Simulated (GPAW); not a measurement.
# Al K ELNES/XANES of AlCr2 (I4/mmm) from DFT, part 2 of 3

What does one-electron theory with a core hole give for the Al K edge of AlCr2 (I4/mmm)?

GPAW 26.7.0; X-ray absorption from dipole matrix elements to empty bands, plane-wave PAW LDA.

So far. Step 2 (The field without a hole): The mesh shows no gap, so the system is treated as a metal and the core electron is put at the Fermi level (neutral cell). Step 3 (Spectrum without a core hole, Al atom 3): Main maxima below 24 eV (height): 2.2 eV (0.60), 7.8 eV (1.43) and 14.1 eV (1.31). A K edge sees empty p states on the absorber.

## (5) Spectrum with XCH, Al atom 3

The holes are 6.3 Å apart. In GPAW the data set carries the hole's charge, so charge=0 means a charged cell and charge=-1 a neutral one. The excited electron is kept in the cell, where it fills the lowest empty states and screens the hole. After the field has converged, empty bands are computed with the density fixed and the dipole matrix elements are summed.

Input file xas.py:

```python
import numpy as np
from ase import Atoms
from ase.parallel import parprint, paropen
from gpaw import GPAW, PW, FermiDirac, Mixer, MixerDif, setup_paths
from gpaw.test import gen
setup_paths.insert(0, '.')
gen('Al', name='fch1s', xcname='LDA', corehole=(1, 0, 1), write_xml=True)
from gpaw.mpi import world
world.barrier()

atoms = Atoms('Cr10Al5',
    cell=[[1.46538967, 4.396169, -4.31284226],
     [4.396169, -1.46538967, -4.31284226],
     [-4.396169, 1.46538967, -4.31284226]],
    scaled_positions=[[0, 0.31549273, 0.31549273],
     [0.2, 0.51549273, 0.91549273],
     [0.4, 0.71549273, 0.51549273],
     [0.6, 0.91549273, 0.11549273],
     [0.8, 0.11549273, 0.71549273],
     [0, 0.68450727, 0.68450727],
     [0.2, 0.88450727, 0.28450727],
     [0.4, 0.08450727, 0.88450727],
     [0.6, 0.28450727, 0.48450727],
     [0.8, 0.48450727, 0.08450727],
     [0, 0, 0],
     [0.2, 0.2, 0.6],
     [0.4, 0.4, 0.2],
     [0.6, 0.6, 0.8],
     [0.8, 0.8, 0.4]],
    magmoms=[3.0, 3.0, 3.0, 3.0, 3.0, 3.0, 3.0, 3.0, 3.0, 3.0, 0.0, 0.0, 0.0, 0.0, 0.0],
    pbc=True)
atoms.calc = calc = GPAW(legacy_gpaw=True, mode=PW(430, force_complex_dtype=True), xc='LDA', setups={10: 'fch1s'},
    kpts={'size': (4, 4, 4), 'gamma': True}, occupations=FermiDirac(0.1),
    charge=-1, mixer=MixerDif(0.05, 8, 50), maxiter=150,
    convergence={'density': 0.0001, 'eigenstates': 1e-6}, txt='scf.txt')
energy = atoms.get_potential_energy() + calc.get_reference_energy()
ef = calc.get_fermi_level()
out = dict(energy=energy, fermi=ef, forces=atoms.get_forces().tolist(), magmoms=atoms.get_magnetic_moments().tolist())
parprint(f'all-electron energy {energy:.4f} eV, Fermi level {ef:.4f} eV')
ev = np.array([[calc.get_eigenvalues(k, s) for k in range(len(calc.get_ibz_k_points()))] for s in range(calc.get_number_of_spins())])
out['homo'], out['lumo'], out['counts'] = ev[ev < ef].max(), ev[ev > ef].min(), sorted(set((ev < ef).sum((0, 2)).tolist()))
out['filled'] = (ev[:, 0] < ef).sum(1).tolist()

from ase.units import Ha
from gpaw.xas import dipole_matrix_elements
nb = int(calc.get_number_of_electrons() / 2) + 163
top, nb = nb, nb + 8 + nb // 12
nscf = calc.fixed_density(kpts={'size': (5, 5, 5), 'gamma': True}, nbands=nb,
    convergence={'bands': top, 'eigenstates': 5e-3}, maxiter=60, txt='nscf.txt')
cell = atoms.cell.array
ops = [cell.T @ U.T @ np.linalg.inv(cell.T) for U in nscf.wfs.kd.symmetry.op_scc]
E = np.arange(-6, 34, 0.1)
fwhm = np.interp(E, [4, 25], [0.9, 3.5])
Y, X, zero, highest = 0, 0, 1e9, 1e9
for spin in range(nscf.get_number_of_spins()):
    wfs = nscf.wfs
    mine = wfs.bd.get_slice()  # this rank's bands
    A = dipole_matrix_elements(wfs.setups[10])
    eps = np.zeros((wfs.kd.nibzkpts, nb))
    d = np.zeros((3, A.shape[1], wfs.kd.nibzkpts, nb), complex)
    for kpt in wfs.kpt_u:
        if kpt.s == spin and 10 in kpt.P_ani:
            eps[kpt.k, mine] = kpt.eps_n * Ha
            d[:, :, kpt.k, mine] = (kpt.weight * wfs.nspins / 2) ** 0.5 * np.inner(A, kpt.P_ani[10])
    world.sum(eps)
    world.sum(d)
    T = np.einsum('amkn,bmkn->abkn', d, d.conj()).real
    T = sum(np.einsum('ai,ijkn,bj->abkn', R, T, R) for R in ops) / len(ops)
    empty = eps > ef
    zero, highest = min(zero, eps[empty].min()), min(highest, eps[:, top - 1].min())
    lines = [(eps, T, empty)] if spin == 0 else lines + [(eps, T, empty)]
for eps, T, empty in lines:
    f = np.einsum('aakn->akn', T).reshape(3, -1)
    x = eps.ravel() - zero
    w = np.interp(x, E, fwhm) / 2.35482
    g = np.exp(-0.5 * ((E[:, None] - x) / w) ** 2) / (w * (2 * np.pi) ** 0.5)
    Y = Y + (f * empty.ravel()) @ g.T
    X = X + (f * ~empty.ravel()) @ g.T
out.update(E=E.round(2).tolist(), xas=Y.tolist(), xes=X.tolist(), zero=zero, valid=highest - zero, nk=len(eps), nb=nb)
for i in range(0, len(E), 10):
    parprint(f'{E[i]:7.2f}', *(f'{v:10.3e}' for v in Y[:, i]))
import json
with paropen('out.json', 'w') as f:
    json.dump(out, f)
```

On the command line:

```sh
OMP_NUM_THREADS=1 mpirun -n 4 gpaw python xas.py
```

Numbers of over 12 decimals in the logs are rounded to 6 here.

The log of the run:

```text
Input parameters:
  charge: -1
  convergence: {density: 0.0001,
                eigenstates: 1e-06}
  kpts: {gamma: True,
         size: (4, 4, 4)}
  maxiter: 150
  mixer: {backend: pulay,
          beta: 0.05,
          method: difference,
          nmaxold: 8,
          weight: 50}
  mode: {ecut: 430.0,
         force_complex_dtype: True,
         name: pw}
  occupations: {fixmagmom: False,
                name: fermi-dirac,
                width: 0.1}
  setups: {10: fch1s}

Initialize ...

[... PAW data sets ...]

Reference energy: -316585.901502  # eV

Spin-polarized calculation.
Initial magnetic moment: 30.000000

[... convergence settings ...]
Symmetries present (total): 8
  [... symmetry matrices ...]

64 k-points: 4 x 4 x 4 Monkhorst-Pack grid + [1/8,1/8,1/8]
14 k-points in the irreducible part of the Brillouin zone
       k-points in crystal coordinates                weights
   0:     0.00000000    0.00000000    0.00000000          1/64
   1:     0.25000000   -0.25000000   -0.25000000          2/64
   2:     0.25000000    0.00000000    0.00000000          4/64
   3:     0.25000000    0.25000000   -0.25000000          4/64
   4:     0.25000000    0.25000000    0.00000000          8/64
   5:     0.25000000    0.25000000    0.25000000          2/64
   6:     0.50000000    0.00000000    0.00000000          2/64
   7:     0.50000000    0.00000000    0.25000000          8/64
   8:     0.50000000    0.25000000   -0.25000000          4/64
   9:     0.50000000    0.25000000    0.00000000          8/64
          ...
  13:     0.50000000    0.50000000    0.50000000          1/64

Wave functions: Plane wave expansion
  Cutoff energy: 430.000 eV
  Number of coefficients (min, max): 3735, 3806
  Pulay-stress correction: 0.000000 eV/Ang^3 (de/decut=0.000000)
  Using FFTW library
  Wavefunction extrapolation:
    Improved wavefunction reuse through dual PAW basis

Occupation numbers: Fermi-Dirac:
  width: 0.1000  # eV

Eigensolver
   Davidson(niter=2)

Densities:
  Coarse grid: 32*32*32 grid
  Fine grid: 64*64*64 grid
  Total Charge: 0.000000

Density mixing:
  Method: difference
  Backend: pulay
  Linear mixing parameter: 0.05
  old densities: 8
  Width of damping distribution: 1.1
  Damping of long wavelength oscillations: 50

[... Hamiltonian set-up ...]
Number of atoms: 15
Number of atomic orbitals: 110
Number of bands in calculation: 68
Number of valence electrons: 76
Bands to converge: occupied

... initialized

Initializing position-dependent things.

Density initialized from atomic densities
Creating initial wave functions:
  68 bands from LCAO basis set

              Al

              Cr
            Al     Al
         Cr     Cr     Cr
             Cr
            CrCr   Cr Cr  Cr

                Al     Al

Atomic positions and initial magnetic moments

Positions:
   0 Cr    -0.000000    0.000000   -2.721341    ( 0.0000,  0.0000,  3.0000)
   1 Cr    -1.465390    1.465390   -7.034183    ( 0.0000,  0.0000,  3.0000)
   2 Cr     1.465390    1.465390   -7.034183    ( 0.0000,  0.0000,  3.0000)
   3 Cr     4.396169    1.465390   -7.034183    ( 0.0000,  0.0000,  3.0000)
   4 Cr    -1.465390    4.396169   -7.034183    ( 0.0000,  0.0000,  3.0000)
   5 Cr     0.000000   -0.000000   -5.904344    ( 0.0000,  0.0000,  3.0000)
   6 Cr     2.930779   -0.000000   -5.904344    ( 0.0000,  0.0000,  3.0000)
[...]
12 Al     1.465390    1.465390   -4.312842    ( 0.0000,  0.0000,  0.0000)
  13 Al     0.000000    2.930779   -8.625685    ( 0.0000,  0.0000,  0.0000)
  14 Al     2.930779    2.930779   -8.625685    ( 0.0000,  0.0000,  0.0000)

Unit cell:
           periodic     x           y           z      points  spacing
  1. axis:    yes    1.465390    4.396169   -4.312842    32     0.1448
  2. axis:    yes    4.396169   -1.465390   -4.312842    32     0.1631
[...]
iter:  40  -152.553549c  -5.27  -3.97    +0.0139
iter:  41  -152.553547c  -5.53  -3.83    +0.0139
iter:  42  -152.553552c  -5.87  -4.40c   +0.0139
iter:  43  -152.553549c  -6.23c -4.45c   +0.0139

Converged after 43 iterations.

Dipole moment: (-0.000000, 0.000000, -0.000000) |e|*Ang

Total magnetic moment: (0.000000, 0.000000, 0.013923)
Local magnetic moments:
   0 Cr ( 0.000000,  0.000000,  0.003566)
   1 Cr ( 0.000000,  0.000000,  0.004745)
   2 Cr ( 0.000000,  0.000000,  0.004745)
   3 Cr ( 0.000000,  0.000000,  0.004745)
   4 Cr ( 0.000000,  0.000000,  0.004745)
   5 Cr ( 0.000000,  0.000000,  0.003566)
   6 Cr ( 0.000000,  0.000000,  0.004745)
   7 Cr ( 0.000000,  0.000000,  0.004745)
   8 Cr ( 0.000000,  0.000000,  0.004745)
   9 Cr ( 0.000000,  0.000000,  0.004745)
  10 Al ( 0.000000,  0.000000, -0.033427)
  11 Al ( 0.000000,  0.000000,  0.000443)
  12 Al ( 0.000000,  0.000000,  0.000443)
  13 Al ( 0.000000,  0.000000,  0.000443)
  14 Al ( 0.000000,  0.000000,  0.000443)

Energy contributions relative to reference atoms: (reference = -316585.901502)

Kinetic:        -68.335951
Potential:      +26.698559
External:        +0.000000
XC:            -111.787807
Entropy (-ST):   -0.387906
Local:           +1.065602
SIC:             +0.000000
--------------------------
Free energy:   -152.747502
Extrapolated:  -152.553549

Spin contamination: 2.094581 electrons
Showing only first 2 kpts
                      Up                     Down
 Kpt  Band  Eigenvalues  Occupancy  Eigenvalues  Occupancy
  0    36      9.12569    0.99938      9.12932    0.99935
  0    37      9.76722    0.72411      9.77126    0.71597
  0    38      9.76722    0.72411      9.77126    0.71597
  0    39      9.92335    0.35519      9.92179    0.35875

  1    36      9.83154    0.57976      9.83333    0.57538
  1    37      9.83507    0.57112      9.83821    0.56342
  1    38      9.84358    0.55018      9.84714    0.54135
  1    39     10.70302    0.00023     10.69740    0.00024

Fermi level: 9.86371

No gap
No difference between direct/indirect transitions

Forces in eV/Ang:
  0 Cr   -0.00000    0.00000    0.36589
  1 Cr    0.27407   -0.26536   -0.09561
  2 Cr   -0.26536   -0.27407   -0.09561
  3 Cr    0.26536    0.27407   -0.09561
  4 Cr   -0.27407    0.26536   -0.09561
  5 Cr   -0.00000    0.00000   -0.36589
  6 Cr    0.27407   -0.26536    0.09561
[...]
12 Al   -0.00970   -0.08704    0.00000
 13 Al    0.00970    0.08704    0.00000
 14 Al   -0.08704    0.00970    0.00000
Scalar-relativistic atomic LDA calculation for Al (Aluminium, Z=13)
Core hole in 1s state (1s occupation: 1.0)
450 radial gridpoints.
|------------------------------------------------|
|------------------------------------------------|
[... the atom generator's iteration count ...]

Energy contributions:
-------------------------
Kinetic:     +183.893595
XC:           -14.209497
Potential:   -353.628519
-------------------------
Total:       -183.944421

state      eigenvalue         ekin         rmax
-----------------------------------------------
1s^1.0 :   -60.362648    82.057235        0.077
2s^2.0 :    -5.188665    12.296859        0.473
2p^6.0 :    -3.893101    12.072890        0.390
3s^2.0 :    -0.683483     1.740987        1.779
3p^1.0 :    -0.437761     1.323330        2.009
-----------------------------------------------
(units: Bohr and Hartree)

Generating PAW setup
Kinetic energy of the core from tauc = 179.402319
Cutoffs:
rc(s)=2.050
rc(p)=2.050
rc(d)=2.050
rc(vbar)=1.845
rc(comp)=2.050
rc(nct)=2.050

Kinetic energy of the core states: 179.088292
Charge: 1.0
Core electrons: 9.0
Valence electrons: 3.0
Pseudo-core charge: 0.169630
Shape function alpha=2.380
Pseudo-electron charge 3.431685
state    eigenvalue         norm
--------------------------------
3s(2) :    -0.683483     1.126964
*s    :     0.316517
3p(1) :    -0.437761     1.008127
*p    :     0.562239
*d    :     0.000000
--------------------------------

Diagonalizing with gridspacing h=0.050

state   all-electron     PAW
-------------------------------
3s:      -0.683483    -0.683641
3p:      -0.437761    -0.437937
*d:                   -0.137096
*f:                   -0.021062
-------------------------------
all-electron energy -316738.4551 eV, Fermi level 9.8637 eV
  -6.00  1.244e-61  1.244e-61  2.755e-62
  -5.00  3.201e-45  3.201e-45  7.322e-46
  -4.00  9.424e-32  9.424e-32  2.253e-32
  -3.00  3.282e-21  3.282e-21  8.289e-22
  -2.00  1.437e-13  1.437e-13  3.892e-14
  -1.00  9.261e-09  9.261e-09  3.069e-09
  -0.00  1.411e-06  1.411e-06  1.205e-06
[...]
31.00  1.504e-05  1.504e-05  1.281e-05
  32.00  1.376e-05  1.376e-05  1.229e-05
  33.00  1.340e-05  1.340e-05  1.309e-05
```

It took 3.8 min on 4 MPI ranks of Intel Xeon Platinum 8488C (Sapphire Rapids), shared host; peak memory 0.85 GiB; 15 min of CPU time.

The Al K spectrum, Al atom 3, excited-electron core hole (neutral cell) (energy from the lowest empty level; intensity scaled to a mean of 1 over the first 20 eV; polarised curves are means over the symmetry-equivalent atoms):

| E (eV) | isotropic | ε ⊥ c | ε ∥ c |
| --- | --- | --- | --- |
| -2.0 | 0.00 | 0.00 | 0.00 |
| -1.0 | 0.00 | 0.00 | 0.00 |
| 0.0 | 0.09 | 0.10 | 0.08 |
| 1.0 | 0.40 | 0.31 | 0.59 |
| 2.0 | 0.88 | 0.98 | 0.68 |
| 3.0 | 0.84 | 0.95 | 0.63 |
| 4.0 | 0.70 | 0.82 | 0.45 |
| 5.0 | 1.15 | 1.51 | 0.43 |
| 6.0 | 1.74 | 2.01 | 1.18 |
| 7.0 | 1.64 | 1.48 | 1.94 |
| 8.0 | 1.50 | 1.31 | 1.87 |
| 9.0 | 1.32 | 1.18 | 1.60 |
| 10.0 | 1.12 | 0.91 | 1.54 |
| 11.0 | 0.97 | 0.69 | 1.53 |
| 12.0 | 0.98 | 0.89 | 1.16 |
| 13.0 | 1.06 | 1.17 | 0.83 |
| 14.0 | 1.06 | 1.21 | 0.76 |
| 15.0 | 0.93 | 1.02 | 0.75 |
| 16.0 | 0.83 | 0.85 | 0.78 |
| 17.0 | 0.81 | 0.80 | 0.84 |
| 18.0 | 0.82 | 0.79 | 0.86 |
| 19.0 | 0.78 | 0.76 | 0.81 |
| 20.0 | 0.73 | 0.73 | 0.73 |
| 21.0 | 0.68 | 0.70 | 0.65 |
| 22.0 | 0.62 | 0.64 | 0.59 |
| 23.0 | 0.58 | 0.57 | 0.60 |
| 24.0 | 0.58 | 0.54 | 0.68 |
| 25.0 | 0.62 | 0.56 | 0.74 |
| 26.0 | 0.68 | 0.64 | 0.77 |
| 27.0 | 0.78 | 0.77 | 0.80 |
| 28.0 | 0.92 | 0.93 | 0.88 |

Main maxima below 24 eV (height): 2.0 eV (0.88), 6.3 eV (1.78) and 13.5 eV (1.08). 

The total-energy difference is 1548.82 eV.

## (6) Spectrum with FCH, Al atom 3

The holes are 6.3 Å apart. In GPAW the data set carries the hole's charge, so charge=0 means a charged cell and charge=-1 a neutral one. The excited electron is left out and a uniform background balances the charge. After the field has converged, empty bands are computed with the density fixed and the dipole matrix elements are summed.

Changed against the first core-hole run: core hole to FCH.

Edit xas.py of step 5 so:

```diff
@@ -33,3 +33,3 @@
     kpts={'size': (4, 4, 4), 'gamma': True}, occupations=FermiDirac(0.1),
-    charge=-1, mixer=MixerDif(0.05, 8, 50), maxiter=150,
+    charge=0, mixer=MixerDif(0.05, 8, 50), maxiter=150,
     convergence={'density': 0.0001, 'eigenstates': 1e-6}, txt='scf.txt')
```

The log of the run:

```text
Input parameters:
  convergence: {density: 0.0001,
                eigenstates: 1e-06}
  kpts: {gamma: True,
         size: (4, 4, 4)}
  maxiter: 150
  mixer: {backend: pulay,
          beta: 0.05,
          method: difference,
          nmaxold: 8,
          weight: 50}
  mode: {ecut: 430.0,
         force_complex_dtype: True,
         name: pw}
  occupations: {fixmagmom: False,
                name: fermi-dirac,
[...]
3s:      -0.683483    -0.683641
3p:      -0.437761    -0.437937
*d:                   -0.137096
*f:                   -0.021062
-------------------------------
all-electron energy -316748.2279 eV, Fermi level 9.7158 eV
  -6.00  8.369e-61  8.369e-61  1.181e-61
  -5.00  2.023e-44  2.023e-44  2.736e-45
  -4.00  5.320e-31  5.320e-31  6.857e-32
  -3.00  1.544e-20  1.544e-20  1.897e-21
[...]
32.00  1.398e-05  1.398e-05  1.229e-05
  33.00  1.339e-05  1.339e-05  1.283e-05
[key lines of the parts left out:]
Converged after 40 iterations.
Dipole moment: (-0.000000, 0.000000, -0.000000) |e|*Ang
Free energy:   -162.536636
Fermi level: 9.71580
```

Elapsed: 3.7 min, on 4 MPI ranks; peak memory 0.85 GiB; 15 min of CPU time.

| E (eV) | first run | this run |
| --- | --- | --- |
| -2.0 | 0.00 | 0.00 |
| -1.0 | 0.00 | 0.00 |
| 0.0 | 0.09 | 0.10 |
| 1.0 | 0.40 | 0.37 |
| 2.0 | 0.88 | 0.87 |
| 3.0 | 0.84 | 0.85 |
| 4.0 | 0.70 | 0.70 |
| 5.0 | 1.15 | 1.06 |
| 6.0 | 1.74 | 1.68 |
| 7.0 | 1.64 | 1.68 |
| 8.0 | 1.50 | 1.49 |
| 9.0 | 1.32 | 1.37 |
| 10.0 | 1.12 | 1.14 |
| 11.0 | 0.97 | 0.99 |
| 12.0 | 0.98 | 0.97 |
| 13.0 | 1.06 | 1.04 |
| 14.0 | 1.06 | 1.08 |
| 15.0 | 0.93 | 0.96 |
| 16.0 | 0.83 | 0.84 |
| 17.0 | 0.81 | 0.81 |
| 18.0 | 0.82 | 0.82 |
| 19.0 | 0.78 | 0.79 |
| 20.0 | 0.73 | 0.74 |
| 21.0 | 0.68 | 0.70 |
| 22.0 | 0.62 | 0.64 |
| 23.0 | 0.58 | 0.59 |
| 24.0 | 0.58 | 0.58 |
| 25.0 | 0.62 | 0.62 |
| 26.0 | 0.68 | 0.67 |
| 27.0 | 0.78 | 0.76 |
| 28.0 | 0.92 | 0.89 |

The scaled spectrum changes by 3 % r.m.s. The highest intensity below 16 eV goes from 6.3 eV (1.78) to 6.4 eV (1.78).

The photon energy of the zero moves by -0.06 eV.

## (7) Reference energy of the cell

The cell and mesh change for the next run, so it gets a reference energy of its own.

Input file scf.py:

```python
import numpy as np
from ase import Atoms
from ase.parallel import parprint, paropen
from gpaw import GPAW, PW, FermiDirac, Mixer, MixerDif, setup_paths
from gpaw.test import gen
setup_paths.insert(0, '.')
gen('Al', name='nch1s', xcname='LDA', corehole=(1, 0, 0), write_xml=True)
from gpaw.mpi import world
world.barrier()

atoms = Atoms('Cr2Al',
    cell=[[0, -2.93077934, 0],
     [-2.93077934, 0, 0],
     [1.46538967, -1.46538967, -4.31284226]],
    scaled_positions=[[0.68450727, 0.31549273, 0.63098546],
     [0.31549273, 0.68450727, 0.36901454],
     [0, 0, 0]],
    magmoms=[3.0, 3.0, 0.0],
    pbc=True)
atoms.calc = calc = GPAW(legacy_gpaw=True, mode=PW(430, force_complex_dtype=True), xc='LDA', setups={2: 'nch1s'},
    kpts={'size': (6, 6, 6), 'gamma': True}, occupations=FermiDirac(0.1),
    charge=0, mixer=MixerDif(0.05, 8, 50), maxiter=150,
    convergence={'density': 0.0001, 'eigenstates': 1e-6}, txt='scf.txt')
energy = atoms.get_potential_energy() + calc.get_reference_energy()
ef = calc.get_fermi_level()
out = dict(energy=energy, fermi=ef, forces=atoms.get_forces().tolist(), magmoms=atoms.get_magnetic_moments().tolist())
parprint(f'all-electron energy {energy:.4f} eV, Fermi level {ef:.4f} eV')
ev = np.array([[calc.get_eigenvalues(k, s) for k in range(len(calc.get_ibz_k_points()))] for s in range(calc.get_number_of_spins())])
out['homo'], out['lumo'], out['counts'] = ev[ev < ef].max(), ev[ev > ef].min(), sorted(set((ev < ef).sum((0, 2)).tolist()))
out['filled'] = (ev[:, 0] < ef).sum(1).tolist()
import json
with paropen('out.json', 'w') as f:
    json.dump(out, f)
```

On the command line:

```sh
OMP_NUM_THREADS=1 mpirun -n 4 gpaw python scf.py
```

The log of the run:

```text
Input parameters:
  convergence: {density: 0.0001,
                eigenstates: 1e-06}
  kpts: {gamma: True,
         size: (6, 6, 6)}
  maxiter: 150
  mixer: {backend: pulay,
          beta: 0.05,
          method: difference,
          nmaxold: 8,
          weight: 50}
  mode: {ecut: 430.0,
         force_complex_dtype: True,
         name: pw}
  occupations: {fixmagmom: False,
                name: fermi-dirac,
[...]
warnings.warn(
<dir> UserWarning: Using symmetrized grid: (24,24,24).

  warnings.warn('Using symmetrized grid: ({},{},{}).\n'.format(*N_c))
<dir> UserWarning: Using symmetrized grid: (24,24,24).

  warnings.warn('Using symmetrized grid: ({},{},{}).\n'.format(*N_c))
<dir> UserWarning: Using symmetrized grid: (24,24,24).

  warnings.warn('Using symmetrized grid: ({},{},{}).\n'.format(*N_c))
all-electron energy -63657.4602 eV, Fermi level 9.6799 eV
[key lines of the parts left out:]
Converged after 31 iterations.
Dipole moment: (0.000000, -0.000000, -0.000000) |e|*Ang
Free energy:    -25.712540
Fermi level: 9.67988
```

It took 18 s on 4 MPI ranks; peak memory 0.3 GiB.

(Continued in part 3 of 3.)

[Banner, clock and machine lines of the logs are left out without a mark of their own.]

[Logs are printed without paths, hosts, clocks, repeated set-up lines and the standing remarks that a program may print on its own settings, such as how far it seeks lower states.]

[Hosts, paths, dates, database ids (printed as entryN), source tags and the programs' standing remarks are cut or masked in the printed files.]

[Lists of maxima count a maximum above −3 eV only where it reaches 4 % of the highest in the window and stands out from its surroundings by 2 % of it (1.5 % where it reaches 55 %); shoulders and weaker maxima are passed over, and of the rest the first, up to two pre-edge ones and the few strongest are named.]
